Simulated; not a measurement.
System: EuGa4, space group I4/mmm.

```cif
data_structure
_symmetry_space_group_name_H-M 'P 1'
_symmetry_Int_Tables_number 1
_cell_length_a 6.2047
_cell_length_b 6.2047
_cell_length_c 12.4093
_cell_angle_alpha 138.268
_cell_angle_beta 138.268
_cell_angle_gamma 60.493
_cell_volume 209.43
loop_
_atom_site_label
_atom_site_type_symbol
_atom_site_fract_x
_atom_site_fract_y
_atom_site_fract_z
_atom_site_occupancy
Eu1 Eu 0.00000 0.00000 0.00000 1
Eu2 Eu 0.00000 0.00000 0.50000 1
Ga3 Ga 0.75000 0.25000 0.25000 1
Ga4 Ga 0.75000 0.25000 0.75000 1
Ga5 Ga 0.25000 0.75000 0.25000 1
Ga6 Ga 0.25000 0.75000 0.75000 1
Ga7 Ga 0.38000 0.38000 0.00000 1
Ga8 Ga 0.38000 0.38000 0.50000 1
Ga9 Ga 0.62000 0.62000 0.00000 1
Ga10 Ga 0.62000 0.62000 0.50000 1
```

Computed with an electronic-structure code: LDA with U = 6 eV on Eu f; plane-wave spin-polarised DFT, collinear, default PAW files, self-consistent single point. Run with cutoff 420 eV, 12×12×6 k-mesh, Fermi-Dirac occupations, smearing width 0.15 eV, initial order antiferro q=(0,0,1/2) +-, supercell matrix ([1, 0, 0], [0, 1, 0], [0, 0, 2]), start orbitals atoms, starting moments 7 -7 0 0 0 0 0 0 0 0 μB. Functional: LDA with U = 6 eV on Eu f. The cell is a database entry; whether it is the phase that this substance takes at low temperature was not checked, so the results belong to this structure alone. The 4f shell is half filled, so it carries no orbital moment to first order.

The database entry behind the starting cell differs from later determinations by our own check (about 0.5 % long), so it need not match the best structure at ambient conditions.

Question: Give the site moment at this level of theory.

By Hund's rule a half-filled 4f shell holds seven parallel spins, so Eu carries about 7 μB. Opposed moments of equal size cancel, so the cell has no net moment. Symmetry leaves 3 kinds of site among the 10 atoms, and equivalent atoms carry values of equal size. Of the site moment by atom, the largest in size is 6.95 μB, on Eu1.

Site moment by atom:

```
atom  site moment (μB)
 Eu1              6.95
 Eu2             -6.95
 Ga3              0.00
 Ga4              0.00
 Ga5              0.00
 Ga6              0.00
 Ga7              0.00
 Ga8              0.00
 Ga9              0.00
Ga10              0.00
```

The run (SCF, LDA+U, spin-polarised, EuGa4, 10 atoms, k-mesh 12×12×6, cutoff 420 eV) took 5.1 min on 4 threads of Arm Neoverse V1, shared host.

[Logs and program files are shortened in this print: banners, set-up blocks, solver, clock and traceback lines can be left out without a mark of their own.]

[Logs are printed without paths, hosts, clocks, repeated set-up lines and the standing remarks that a program may print on its own settings, such as how far it seeks lower states.]

[Hosts, paths, dates, database ids (printed as entryN), source tags and the programs' standing remarks are cut or masked in the printed files.]

[Where a cell is said to come from a database of computed structures, the database is the Materials Project.]
